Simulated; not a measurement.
**MgF2 (P4_2/mnm):Sn_Mg, thermodynamic levels from a 72-atom cell**

Charge states of Sn_Mg in MgF2 (P4_2/mnm), set against the band edges. Model: a cell of 72 host atoms with 1 Mg taken out and 1 Sn put in.

Program: an electronic-structure code. Level of theory: place-levels on PBEsol runs: charge-transition levels and formation energies with image-charge correction and potential alignment at the atomic sites; PAW set soft_1. Results are calculated unless marked as measured.

## 1. Set-up

The cell holds 72 atoms: 23 Mg, 48 F and 1 Sn. Its edges and angles: a = 9.279 Å, b = 9.279 Å, c = 9.191 Å, α = 90.0°, β = 90.0°, γ = 90.0°. It derives from MgF2 (space group P4_2/mnm). Nearest the centre at fractional (0.500, 0.500, 0.667): Sn68 at 0.00 Å, F15 at 1.99 Å, F71 at 1.99 Å, F28 at 2.00 Å, F54 at 2.00 Å, F34 at 2.00 Å, F48 at 2.00 Å, Mg62 at 3.06 Å.

Coordinates:

```xyz
72
Lattice="9.2787 0.0000 0.0000 0.0000 9.2787 0.0000 0.0000 0.0000 9.1909" Properties=species:S:1:pos:R:3 pbc="T T T"
Mg    2.3197    2.3197    1.5318
Mg    0.0000    0.0000    0.0000
F     3.2315    3.2315    0.0000
F     3.7276    0.9118    1.5318
F     1.4079    1.4079    0.0000
F     0.9118    3.7276    1.5318
Mg    2.3197    2.3197    4.5955
Mg    0.0000    0.0000    3.0636
F     3.2315    3.2315    3.0636
F     3.7276    0.9118    4.5955
F     1.4079    1.4079    3.0636
F     0.9118    3.7276    4.5955
Mg    2.3197    2.3197    7.6591
Mg    0.0000    0.0000    6.1273
F     3.2315    3.2315    6.1273
F     3.7276    0.9118    7.6591
F     1.4079    1.4079    6.1273
F     0.9118    3.7276    7.6591
Mg    2.3197    6.9591    1.5318
Mg    0.0000    4.6394    0.0000
F     3.2315    7.8709    0.0000
F     3.7276    5.5512    1.5318
F     1.4079    6.0472    0.0000
F     0.9118    8.3669    1.5318
Mg    2.3197    6.9591    4.5955
Mg    0.0000    4.6394    3.0636
F     3.2315    7.8709    3.0636
F     3.7276    5.5512    4.5955
F     1.4079    6.0472    3.0636
F     0.9118    8.3669    4.5955
Mg    2.3197    6.9591    7.6591
Mg    0.0000    4.6394    6.1273
F     3.2315    7.8709    6.1273
F     3.7276    5.5512    7.6591
F     1.4079    6.0472    6.1273
F     0.9118    8.3669    7.6591
Mg    6.9591    2.3197    1.5318
Mg    4.6394    0.0000    0.0000
F     7.8709    3.2315    0.0000
F     8.3669    0.9118    1.5318
F     6.0472    1.4079    0.0000
F     5.5512    3.7276    1.5318
Mg    6.9591    2.3197    4.5955
Mg    4.6394    0.0000    3.0636
F     7.8709    3.2315    3.0636
F     8.3669    0.9118    4.5955
F     6.0472    1.4079    3.0636
F     5.5512    3.7276    4.5955
Mg    6.9591    2.3197    7.6591
Mg    4.6394    0.0000    6.1273
F     7.8709    3.2315    6.1273
F     8.3669    0.9118    7.6591
F     6.0472    1.4079    6.1273
F     5.5512    3.7276    7.6591
Mg    6.9591    6.9591    1.5318
Mg    4.6394    4.6394    0.0000
F     7.8709    7.8709    0.0000
F     8.3669    5.5512    1.5318
F     6.0472    6.0472    0.0000
F     5.5512    8.3669    1.5318
Mg    6.9591    6.9591    4.5955
Mg    4.6394    4.6394    3.0636
F     7.8709    7.8709    3.0636
F     8.3669    5.5512    4.5955
F     6.0472    6.0472    3.0636
F     5.5512    8.3669    4.5955
Mg    6.9591    6.9591    7.6591
Sn    4.6394    4.6394    6.1273
F     7.8709    7.8709    6.1273
F     8.3669    5.5512    7.6591
F     6.0472    6.0472    6.1273
F     5.5512    8.3669    7.6591
```

The host's dielectric constants go in as inputs: (2.03, 2.03, 2.06) for the electrons alone, (5.73, 5.73, 4.84) with the ions, from a response run on this crystal (DFPT, PBEsol) at that run's own cell.

The cell's shortest repeat is 9.2 Å.

## 2. What was run first

A transition level is the Fermi level at which two charge states cost the same, so each charge needs its own total energy, at its own relaxed structure.

Each atom starts 0.05 Å or so off its site in a random direction: a symmetric start keeps its symmetry, and would miss off-centre moves and Jahn–Teller distortions. Forces are taken at one point at (¼, ¼, ¼). The cell holds 1 electron more than the neutral one, with a uniform background that keeps it neutral on the whole. The electron count is odd, so at least one spin is unpaired; this run locks the moment at 1 μB.

The sampling was tested on the host first: at the k-points planned (1x1x1 shifted 0.25 0.25 0.25) its energy lies 0.000 eV an atom from the dense-mesh value, under the bound of 0.02 eV set for this test; that bounds the host's error, not the defect's.

One of the inputs; charge, spin and start change from state to state.

The input, qm1_M1.relax/input.yaml:

```yaml
crystal:
  lattice:
    - [4.63936861, 0.0, 0.0]
    - [0.0, 4.63936861, 0.0]
    - [0.0, 0.0, 3.06364118]
  atoms:
    - { symbol: Mg, position: [0.5, 0.5, 0.5] }
    - { symbol: Mg, position: [0.0, 0.0, 0.0] }
    - { symbol: F, position: [0.69653738, 0.69653738, 0.0] }
    - { symbol: F, position: [0.80346262, 0.19653738, 0.5] }
    - { symbol: F, position: [0.30346262, 0.30346262, 0.0] }
    - { symbol: F, position: [0.19653738, 0.80346262, 0.5] }
  supercell: [2, 2, 3]
  defects: [{ substitution: { at: 67, symbol: Sn } }]
total_charge: -1
basis:
  ecutwfc: 420
  xc_grid: 2
hamiltonian:
  xc: pbesol
  pseudopotentials: { kind: paw, paw: { folder: soft_1 }, xc_functional: pbe }
kpoints:
  mp_grid: { grid: [1, 1, 1], shift: [0.25, 0.25, 0.25] }
magnetization:
  spin_polarized: true
  initial_magnetization: 1
  spin_locking: { lock_magnetization: hard }
scf:
  occupations: { method: fixed }
  max_iter: 80
output:
  forces: true
  charged_corrections: { epsilon: [2.03, 2.03, 2.06], static_epsilon: [5.73, 5.73, 4.84] }
relax:
  f_tol: 0.02
  max_steps: 80
  random_displacement: { amplitude: 0.05, seed: 8217 }
checkpoint:
  write: "../qm1_M1.relax.run"
  compress: false
  write_wavefunctions: true
  write_every: 100000
```

On the command line:

```
$ dft run input.yaml --threads 8 --pin off --max-ram 15073MiB --backend cpu --events-out ev --progress --plain --runs-dir out
```

Defect states can disperse in a cell of this size, so the energy is taken again at a 2×2×2 shifted mesh, on the relaxed structure.

The run of this state that the levels use, under PBEsol:

The input, qm1_M1.point/input.yaml:

```yaml
crystal:
  checkpoint: "../qm1_M1.relax.run"
  host: checkpoint
total_charge: -1
basis:
  ecutwfc: 420
  xc_grid: 2
hamiltonian:
  xc: pbesol
  pseudopotentials: { kind: paw, paw: { folder: soft_1 }, xc_functional: pbe }
kpoints:
  mp_grid: { grid: [2, 2, 2], shift: [0.5, 0.5, 0.5] }
magnetization:
  spin_polarized: true
  initial_magnetization: 1
  spin_locking: { lock_magnetization: hard }
scf:
  occupations: { method: fermi_dirac, width: 0.01 }
  max_iter: 80
output:
  forces: true
  eigenvalues: true
  charged_corrections:
    epsilon: [2.03, 2.03, 2.06]
    static_epsilon: [5.73, 5.73, 4.84]
    defect_position: [0.5, 0.5, 0.666667]
  eigenstates: { localisation: true }
  populations: true
  efg: {}
checkpoint:
  read: "../qm1_M1.relax.run"
  write: "../qm1_M1.point.run"
  compress: false
  write_wavefunctions: false
  write_every: 100000
```

Relaxations under PBEsol at one point at (¼, ¼, ¼); times on 8 threads of Intel Xeon at 2.60GHz (Ice Lake), shared host:

```tsv
charge	moment (μB)	occupations	outcome	steps	largest displacement against the far atoms (Å)	time
−1	1	fixed	converged	11	0.61	90 s
0	0	fixed	converged	19	0.43	70 s
+1	1	fixed	converged	5	0.14	37 s
+2	0	fixed	converged	5	0.13	22 s
```

Single points under PBEsol at a 2×2×2 shifted mesh; times on 8 threads of Intel Xeon at 2.60GHz (Ice Lake), shared host:

```tsv
charge	moment (μB)	occupations	outcome	time
−1	1	fermi-dirac	converged	70 s
0	0	fermi-dirac	converged	22 s
+1	1	fermi-dirac	converged	67 s
+2	0	fermi-dirac	converged	23 s
```

Distances (Å) from Sn68 to the nearest atoms after relaxation with PBEsol:

```tsv
charge	moment (μB)	1.	2.	3.	4.	5.	6.
−1	1	F 2.28	F 2.28	F 2.37	F 2.38	F 2.51	F 2.51
0	0	F 2.24	F 2.24	F 2.30	F 2.30	F 2.32	F 2.32
+1	1	F 2.11	F 2.11	F 2.14	F 2.14	F 2.14	F 2.14
+2	0	F 1.97	F 1.97	F 1.98	F 1.98	F 1.98	F 1.98
```

## 3. Placing the levels, PBEsol

A charged cell interacts with its images and the background, and its potential has another zero than the host's. place-levels removes the first by a point-charge model, screened by the static dielectric constant since the ions have relaxed around the charge, and the second by comparing potentials at atoms far from the defect.

The host is a run of the defect-free crystal in the same cutoffs, grids and k-points, so that basis and sampling errors cancel in part in the differences. Its band edges come from a run of the primitive cell that searches the zone for them. The host is run in a cell of 18 atoms on a matching mesh. Chemical potentials are energies per atom of Mg (hcp) and Sn (alpha-Sn (diamond)), run with the same functional and cutoff.

The input, levels.point.yaml:

```yaml
host:
  run: host.point.run
  levels_from: { run: edges.point.run }
states: [qm1_M1.point.run, q0.point.run, qp1_M1.point.run, qp2.point.run]
geometry_from:
  qm1_M1.point.run: qm1_M1.relax.run
  q0.point.run: q0.relax.run
  qp1_M1.point.run: qp1_M1.relax.run
  qp2.point.run: qp2.relax.run
  host.point.run: host.relax.run
chemical_potentials:
  Mg:
    energy: -1912.054729
    dataset: "<sha256 of the dataset>"
  Sn:
    energy: -5949.821898
    dataset: <sha256 of the dataset>
epsilon: [2.03, 2.03, 2.06]
static_epsilon: [5.73, 5.73, 4.84]
vertical:
  - { from: qm1_M1.point.run, to: qm1_M1.point_neutral.run }
  - { from: qp1_M1.point.run, to: qp1_M1.point_neutral.run }
  - { from: qp2.point.run, to: qp2.point_neutral.run }
```

On the command line:

```
$ dft place-levels levels.point.yaml -- --threads 8 --pin off --max-ram 15073MiB
```

Numbers of over 12 decimals in the logs are rounded to 6 here.

The log of the run:

```text
[... repeated set-up lines and file paths are left out, and long positions are rounded to six places ...]
(+2/+1) 2.642 eV above the valence edge, 4.245 eV under the conduction edge
(+1/0) 2.860 eV above the valence edge, 4.028 eV under the conduction edge
(0/-1) 7.334 eV above the valence edge (+7.502 eV without the band-filling correction), in the conduction band
formation energy of charge +2: -0.196 eV with the Fermi level at the valence edge
formation energy of charge +1: +2.446 eV with the Fermi level at the valence edge
formation energy of charge 0: +5.306 eV with the Fermi level at the valence edge
formation energy of charge -1: +12.640 eV with the Fermi level at the valence edge
vertical -1 to 0: no energy, since no alignment is typed
  the change from vertical[0].from (qm1_M1.point.run) to vertical[0].to (qm1_M1.point_neutral.run): by its potential at epsilon [2.03, 2.03, 2.06] it stands at 0.500 0.500 0.666, with an rms radius of about 2.1 Å (1.5 1.0 1.0 Å across the planes of the cell's [...]
vertical +1 to 0: no energy, since no alignment is typed
  the change from vertical[1].from (qp1_M1.point.run) to vertical[1].to (qp1_M1.point_neutral.run): by its potential at epsilon [2.03, 2.03, 2.06] it stands at 0.500 0.501 0.666, with an rms radius of about 2.1 Å (1.2 1.2 1.3 Å across the planes of the cell's [...]
vertical +2 to 0: no energy, since no alignment is typed
  the change from vertical[2].from (qp2.point.run) to vertical[2].to (qp2.point_neutral.run): by its potential at epsilon [2.03, 2.03, 2.06] it stands at 0.499 0.500 0.667, with an rms radius of about 2.8 Å (1.6 1.6 1.6 Å across the planes of the cell's [...]
  edges by pbesol of host.levels_from (edges.point.run), its mesh sampled to repeats of 27.57 Å (the valence edge +0.099 eV and the conduction edge -0.585 eV from those of the host's own run), gap 6.887 eV; the host is sampled to repeats of 26.12 Å
  the defect's cells are sampled to repeats of 26.12 Å, like sampling
  charge +2: -88473.1456 eV with its correction of +2.041 eV, at epsilon [5.73, 5.73, 4.84], aligned at sites: +0.2067 eV, mean over 37 atomic sites at or beyond 4.60 Å from the defect at [0.5000, 0.5000, 0.6667], with +0.000000 for the charge's moments and [...]
  charge +1: -88468.2981 eV with its correction of +0.648 eV, at epsilon [5.73, 5.73, 4.84], aligned at sites: +0.2415 eV, mean over 37 atomic sites at or beyond 4.60 Å from the defect at [0.5000, 0.5000, 0.6667], with +0.000000 for the charge's moments and [...]
  charge 0: +0.000 eV for its dipole among its images, +0.000 omitted
  charge -1: -88453.5268 eV with its correction of +0.126 eV, at epsilon [5.73, 5.73, 4.84], aligned at sites: +0.2810 eV, mean over 37 atomic sites at or beyond 4.60 Å from the defect at [0.5000, 0.5000, 0.6667], with -0.045576 for the charge's moments and [...]
  of states[3] (qp2.point.run): it parts from the run at its places by a charge that spreads by about 1.6 Å along one vector (1.6 Å or more is wide), by its potential at epsilon [2.03, 2.03, 2.06], taken for that of held ions (one typed too small widens it), [...]
  of states[2] (qp1_M1.point.run): its alignment with the host at atomic sites is doubtful: the mean over the far sites moves by +0.0774 eV from their farther parts to their nearer, more than 0.05 eV. [...]
  of states[1] (q0.point.run): its alignment with the host at atomic sites is doubtful: the mean over the far sites moves by +0.0638 eV from their farther parts to their nearer, more than 0.05 eV. [...]
  of states[0] (qm1_M1.point.run): a band-filling correction moves a carrier to the host's band edge, which changes its energy by -0.168 eV; [...]
  of vertical[0].from (qm1_M1.point.run): its displacements don't fall off away from the defect: farther atoms stand 0.021 Å off the host's places. [...]
  of vertical[0].to (qm1_M1.point_neutral.run): its displacements don't fall off away from the defect: farther atoms stand 0.021 Å off the host's places. [...]
  of vertical[1].from (qp1_M1.point.run): its displacements don't fall off away from the defect: farther atoms stand 0.026 Å off the host's places. [...]
  of vertical[1].to (qp1_M1.point_neutral.run): its displacements don't fall off away from the defect: farther atoms stand 0.026 Å off the host's places. [...]
  of vertical[2].from (qp2.point.run): its displacements don't fall off away from the defect: farther atoms stand 0.033 Å off the host's places. [...]
  of vertical[2].to (qp2.point_neutral.run): its displacements don't fall off away from the defect: farther atoms stand 0.033 Å off the host's places. [...]
```

Run time: 0.45 s. Hardware: 8 threads of Intel Xeon at 2.60GHz (Ice Lake), shared host.

Levels between the charges placed, in eV above the valence top:

```tsv
	gap (eV)	(+2/+1)	(+1/0)	(0/−1)
PBEsol	6.89	2.64	2.86	7.33
```

Corrections by state:

```tsv
charge	moment (μB)	image terms and alignment (eV)	band filling (eV)	ε used	over the lowest of its charge, as the program ranks them, band filling apart (eV)
+2	0.0	2.041	-	principal values (4.84, 5.73, 5.73)	0.000
+1	1.0	0.648	-	principal values (4.84, 5.73, 5.73)	0.000
0	0.0	0.000	-	-	0.000
−1	1.0	0.126	-0.168	principal values (4.84, 5.73, 5.73)	0.000
```

The charged structures listed were also run neutral, and place-levels reads from each pair, by the potential or the spins, how wide the charge is by which they differ; that can be the carrier of either run.

```tsv
charge	rms radius (Å)	spread where it is widest against the cell (Å)	wide from (Å)	reading
+2	2.8	1.64	1.59	wide
+1	2.1	1.26	1.59	narrow
−1	2.1	1.51	1.61	narrow
```

The neutral runs of these pairs need not share the spin of the lowest neutral state, and very wide values only mean spread over the cell.

From the program's caveats on the states, each cut to its opening words:

- charge +2: it parts from the run at its places by a charge that spreads by about 1.6 Å along one vector (1.6 Å or more is wide), by its potential at epsilon [2.03, 2.03, [...]
- charge +2: its alignment with the host at atomic sites is doubtful: the mean over the far sites moves by +0.1225 eV from their farther parts to their nearer, more than [...]
- charge +2: its displacements don't fall off away from the defect: farther atoms stand 0.033 Å off the host's places
- charge +1 (1 μB): its alignment with the host at atomic sites is doubtful: the mean over the far sites moves by +0.0774 eV from their farther parts to their nearer, more than [...]
- charge +1 (1 μB): its displacements don't fall off away from the defect: farther atoms stand 0.026 Å off the host's places
- charge +1 (1 μB): flagged: stability check not made
- charge 0: its alignment with the host at atomic sites is doubtful: the mean over the far sites moves by +0.0638 eV from their farther parts to their nearer, more than [...]
- charge 0: its displacements don't fall off away from the defect: farther atoms stand 0.024 Å off the host's places
- charge −1 (1 μB): a band-filling correction moves a carrier to the host's band edge, which changes its energy by -0.168 eV
- charge −1 (1 μB): its alignment with the host at atomic sites is doubtful: the mean over the far sites moves by +0.0517 eV from their farther parts to their nearer, more than [...]
- charge −1 (1 μB): its displacements don't fall off away from the defect: farther atoms stand 0.021 Å off the host's places

Chemical potentials of the elements' reference phases, run alike. Formation energy by charge state (elemental references; gap 6.89 eV):

```tsv
charge	at valence top (eV)	at conduction bottom (eV)	correction included (eV)
+2	-0.20	13.58	2.04
+1	2.45	9.33	0.65
0	5.31	5.31	0.00
−1	12.64	5.75	-0.04
```

```csv
Fermi level (eV),lowest formation energy (eV)
0.00,-0.20
0.63,1.05
1.25,2.31
1.88,3.56
2.50,4.81
3.13,5.31
3.76,5.31
4.38,5.31
5.01,5.31
5.64,5.31
6.26,5.31
6.89,5.31
```

## 4. The same at the relaxations' own k-points

The relaxations' own energies give the levels at their sampling, for comparison.

The input, levels.relax_mesh.yaml:

```yaml
host:
  run: host.relax.run
  levels_from: { run: edges.relax.run }
states: [qm1_M1.relax.run, q0.relax.run, qp1_M1.relax.run, qp2.relax.run]
chemical_potentials:
  Mg:
    energy: -1912.054729
    dataset: "<sha256 of the dataset>"
  Sn:
    energy: -5949.821898
    dataset: <sha256 of the dataset>
```

On the command line:

```
$ dft place-levels levels.relax_mesh.yaml -- --threads 8 --pin off --max-ram 15073MiB
```

The log of the run:

```text
(+2/+1) 2.643 eV above the valence edge, 4.244 eV under the conduction edge
(+1/0) 2.860 eV above the valence edge, 4.027 eV under the conduction edge
[...]
formation energy of charge +2: -0.196 eV with the Fermi level at the valence edge
formation energy of charge +1: +2.447 eV with the Fermi level at the valence edge
formation energy of charge 0: +5.307 eV with the Fermi level at the valence edge
formation energy of charge -1: +12.637 eV with the Fermi level at the valence edge
  edges by pbesol of host.levels_from (edges.relax.run), its mesh sampled to repeats of 27.57 Å (the valence edge +0.099 eV and the conduction edge -0.585 eV from those of the host's own run), gap 6.887 eV; the host is sampled to repeats of 13.06 Å
[... the lines on each state left out ...]
```

Elapsed: 0.14 s, on 8 threads.

Levels between neighbouring charges, in eV above the valence top:

```tsv
	gap (eV)	(+2/+1)	(+1/0)	(0/−1)
one point at (¼, ¼, ¼)	6.89	2.64	2.86	7.33
a 2×2×2 shifted mesh	6.89	2.64	2.86	7.33
```

Going from one point at (¼, ¼, ¼) to a 2×2×2 shifted mesh moves the levels that carry no band-filling term by up to 0.00 eV and formation energies against the elements by up to 0.00 eV; band-filling terms, which differ between samplings, are in these energies.

## 5. What came out

| Property | Result |
| --- | --- |
| gap of the host | 6.89 eV (PBEsol) |
| level (plus 2/plus 1) | 2.64 eV above the valence top |
| level (plus 1/0) | 2.86 eV above the valence top |
| level (0/minus 1) | 7.33 eV above the valence top, past the conduction bottom (7.50 eV above the valence top without the band-filling term) |
| lowest of the charges placed, just above the valence top (0.02 eV) | +2 |
| lowest of the charges placed, just below the conduction bottom (0.02 eV) | 0 |
| lowest formation energy at mid-gap of the charges run, elemental references | 5.31 eV |

What this shows: Of the charges placed (−1, 0, +1 and +2), the lowest changes at 2.64 eV (+2/+1) and 2.86 eV (+1/0) above the valence top, in a gap of 6.89 eV. Charges above +2 were not placed, so these runs say nothing of levels that involve them. States placed: +2 at 0 μB; +1 at 1 μB; 0 at 0 μB; −1 at 1 μB. Other spin states or structures, where not listed, weren't placed. The program finds carriers beyond a band edge of the host and adds a band-filling term at charge −1 (-0.17 eV); steps to such a charge show no bound level, and a defect level inside a band would be read the same way. Corrections reach 2.0 eV, so the cell is small for these charges and their levels are rough. Sn is taken at its element; compounds, which aren't counted here, bound the chemical potentials and would shift these formation energies. Going from one point at (¼, ¼, ¼) to a 2×2×2 shifted mesh moves the levels that carry no band-filling term by up to 0.00 eV and formation energies against the elements by up to 0.00 eV; band-filling terms, which differ between samplings, are in these energies. The program doubts the alignment of potentials for at least one state, a sign that the cell is small. What this leaves open: PBEsol makes the gap too small and tends to spread out bound carriers; where a gas molecule sets a chemical potential or the host's formation energy, its binding is uncorrected; spin–orbit coupling, which can matter with heavy atoms, is left out.

[Logs are printed without paths, hosts, clocks, repeated set-up lines and the standing remarks that a program may print on its own settings, such as how far it seeks lower states.]

[Hosts, paths, dates, database ids (printed as entryN), source tags and the programs' standing remarks are cut or masked in the printed files.]

[Where a table of states has a column of steps, it counts the stored structures, which are thinned; the runs took as many ionic steps or more.]

[A defect's name tells the site on which it was built; relaxed atoms can leave that site.]

[For some hosts the program warned that the k-mesh of the response run may be too coarse for force constants and the static dielectric constant; such warnings are not shown here.]
